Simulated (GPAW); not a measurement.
## CaAlSiH (P3m1): G0W0 on several meshes in GPAW

Aim: the GW shift of CaAlSiH (P3m1) against the k mesh.

Calculated with GPAW 26.7.0; LDA and many-body steps on it, plane waves.

Most raw output is cut from this account.

**1. The structure**

The structure is trigonal, space group P3m1 (No. 156). Conventional cell: a = 4.143 Å, b = 4.143 Å, c = 4.698 Å, α = 90.00°, β = 90.00°, γ = 120.00°. Ca has 3 H at 2.42 Å and 3 Si at 3.14 Å nearest. Nearest to Al lie 1 H at 1.75 Å and 3 Si at 2.45 Å. Si has 3 Al at 2.45 Å and 3 Ca at 3.14 Å nearest. H has 1 Al at 1.75 Å and 3 Ca at 2.42 Å nearest. Farther neighbours are not listed.

As a file:

```cif
data_structure
_symmetry_space_group_name_H-M 'P3m1'
_symmetry_Int_Tables_number 156
_cell_length_a 4.1433
_cell_length_b 4.1433
_cell_length_c 4.6982
_cell_angle_alpha 90.000
_cell_angle_beta 90.000
_cell_angle_gamma 120.000
_cell_volume 69.85
loop_
_atom_site_label
_atom_site_type_symbol
_atom_site_symmetry_multiplicity
_atom_site_Wyckoff_symbol
_atom_site_fract_x
_atom_site_fract_y
_atom_site_fract_z
_atom_site_occupancy
Ca1 Ca 1 a 0.00000 0.00000 0.99992 1
Al1 Al 1 c 0.66667 0.33333 0.45711 1
Si1 Si 1 b 0.33333 0.66667 0.56589 1
H1 H 1 c 0.66667 0.33333 0.08377 1
```

The cell and positions are those that the Materials Project relaxed with its own functionals (PBE, PBE+U or r2SCAN), kept fixed.

**2. Empty states on the mesh, 3×3×2 mesh, 245 bands**

This step: GPAW 26.7.0; DFT, LDA, plane waves, PAW.

The sums over transitions need many empty states on a uniform mesh; this step solves for them.

run.py

```python
import json
import numpy as np
from gpaw.mpi import world
from gpaw import GPAW

calc = GPAW('gs.gpw').fixed_density(kpts={'size': (3, 3, 2), 'gamma': True},
    parallel={'domain': 1, 'band': 1},
    txt='nscf.txt')
calc.diagonalize_full_hamiltonian(nbands=245)
calc.write('full.gpw', mode='all')
res = {}
kpts = calc.get_ibz_k_points()
res['kpts'] = kpts
res['eigenvalues'] = [calc.get_eigenvalues(kpt=k) for k in range(len(kpts))]
res['n_electrons'] = calc.get_number_of_electrons()

if world.rank == 0:
    with open('result.json', 'w') as f:
        json.dump(res, f, default=lambda x: x.tolist())
```

Started as:

```bash
$ mpirun -n 4 gpaw python run.py
```

The job ended after 38 s (4 MPI ranks of Arm Neoverse V1, shared host; peak memory 2 GiB).

Numbers from this step:

```
gap                                                           : 0.5925 eV
k of the valence top                                          : 0, 0, 0.5
k of the conduction bottom                                    : 0.3333, 0, 0
least direct gap                                              : 1.307 eV
k points computed                                             : 6
lowest point of the top converged band, above the valence top : 117.8330 eV
```

On this mesh the gap is 0.593 eV.

**3. 3×3×2**

Now the one-shot GW correction: screening in the RPA, then the self-energy of the levels asked for.

This step: G0W0 on LDA, plane waves, PAW.

run.py

```python
import json
import numpy as np
from gpaw.mpi import world
from gpaw.response.g0w0 import G0W0

gw = G0W0('full.gpw',
    filename='gw',
    kpts=[0, 1, 2],
    bands=(7, 11),
    ecut=39,
    nbands=38,
    integrate_gamma='WS',
    ppa=True)
gw.calculate()
res = {mode: {k: v for k, v in r.items() if k != 'sigma_eskwn'}
       for mode, r in gw.all_results.items()}

if world.rank == 0:
    with open('result.json', 'w') as f:
        json.dump(res, f, default=lambda x: x.tolist())
```

Started as:

```bash
$ mpirun -n 4 gpaw python run.py
```

The job ended after 8.2 s (4 MPI ranks; peak memory 1.2 GiB).

This step gave:

```yaml
g0w0_gap_on_the_points_computed: 1.139 eV
least_direct_g0w0_gap_on_the_computed_points: 2.281 eV
z_at_the_valence_top: 0.7791
z_at_the_conduction_bottom: 0.7827
starting_gap_on_the_mesh: 0.5925 eV
k_of_the_valence_top: 0, 0, 0.5
k_of_the_conduction_bottom: 0.3333, 0, 0
```

The gap on the mesh goes from 0.59 eV to 1.14 eV, a correction of +0.55 eV.

**4. Empty states on the mesh, 3×3×4 mesh, 48 bands**

This step: DFT, LDA, plane waves, PAW.

run.py

```python
import json
import numpy as np
from gpaw.mpi import world
from gpaw import GPAW

calc = GPAW('gs.gpw').fixed_density(kpts={'size': (3, 3, 4), 'gamma': True},
    nbands=56,
    convergence={'bands': 48},
    txt='nscf.txt')
calc.write('full.gpw', mode='all')
res = {}
kpts = calc.get_ibz_k_points()
res['kpts'] = kpts
res['eigenvalues'] = [calc.get_eigenvalues(kpt=k) for k in range(len(kpts))]
res['n_electrons'] = calc.get_number_of_electrons()

if world.rank == 0:
    with open('result.json', 'w') as f:
        json.dump(res, f, default=lambda x: x.tolist())
```

Started as:

```bash
$ mpirun -n 4 gpaw python run.py
```

Elapsed: 10 s, on 4 MPI ranks; peak memory 0.68 GiB; 40 s of CPU time.

Numbers from this step:

```
gap                                                           : 0.5385 eV
k of the valence top                                          : 0, 0, 0.5
k of the conduction bottom                                    : 0.3333, 0, -0.25
least direct gap                                              : 1.307 eV
k points computed                                             : 10
lowest point of the top converged band, above the valence top : 27.45 eV
```

On this mesh the gap is 0.539 eV.

**5. 3×3×4**

This step: G0W0 on LDA, plane waves, PAW.

run.py

```python
import json
import numpy as np
from gpaw.mpi import world
from gpaw.response.g0w0 import G0W0

gw = G0W0('full.gpw',
    filename='gw',
    kpts=[0, 2, 3],
    bands=(7, 11),
    ecut=39,
    nbands=38,
    integrate_gamma='WS',
    ppa=True)
gw.calculate()
res = {mode: {k: v for k, v in r.items() if k != 'sigma_eskwn'}
       for mode, r in gw.all_results.items()}

if world.rank == 0:
    with open('result.json', 'w') as f:
        json.dump(res, f, default=lambda x: x.tolist())
```

Started as:

```bash
$ mpirun -n 4 gpaw python run.py
```

The job ended after 13 s (4 MPI ranks; peak memory 1.1 GiB; 53 s of CPU time).

Numbers from this step:

| Item | Value |
| --- | --- |
| G0W0 gap on the points computed | 1.133 eV |
| least direct G0W0 gap on the computed points | 2.246 eV |
| Z at the valence top | 0.7800 |
| Z at the conduction bottom | 0.7834 |
| starting gap on the mesh | 0.5385 eV |
| k of the valence top | 0, 0, 0.5 |
| k of the conduction bottom | 0.3333, 0, -0.25 |

Against G0W0 in GPAW (3×3×2 mesh, 38 bands, screening to 39 eV, Godby-Needs plasmon pole), the gap moves by −0.005 eV.

**6. Side by side**

Times are wall times on 4 MPI ranks of Arm Neoverse V1, shared host, good to a factor of about two.

```tsv
run	mesh	bands	screening cutoff (eV)	DFT gap (eV)	gap on the mesh (eV)	direct (eV)	time
3×3×2	3×3×2	38	39	0.593	1.139	2.281	8.2 s
3×3×4	3×3×4	38	39	0.539	1.133	2.246	13 s
```

**7. What came out**

| Item | Value |
| --- | --- |
| 3×3×2 | 1.139 eV |
| 3×3×4 | 1.133 eV |
| known limits | not at the basis limit; coarse k mesh |

**Reading.** 3×3×4: −0.005 eV against 3×3×2, −0.054 eV of it in the start. Bands and cutoff are finite, so the gap is not at the basis limit. The miss can reach some tenths of an eV and take either sign; the mesh is an error of its own. These stock PAW sets were not made for GW. In the G0W0 runs levels were corrected at 3 k points alone, so a gap called «on the mesh» is the least over those, and an edge elsewhere would be missed. A denser mesh or path gives a starting gap of 0.26 eV: the GW mesh misses a band edge, so its gaps are not the fundamental one. The 3×3×2 mesh is coarse for this cell, which bears on the long-range parts of exchange and screening. Mesh or cutoff lie under what a gap needs, so these runs test behaviour and cost; their gaps are not to be quoted.

[Paths, hosts, dates, memory and timing lines, banners, echoed tables and standing remarks are left out of the program output.]

[Logs are printed without paths, hosts, clocks, repeated set-up lines and the standing remarks that a program may print on its own settings, such as how far it seeks lower states.]

[Runs of the session that timed out or met a known fault of the program may be left out.]

[Hosts, paths, dates, database ids (printed as entryN), source tags and the programs' standing remarks are cut or masked in the printed files.]
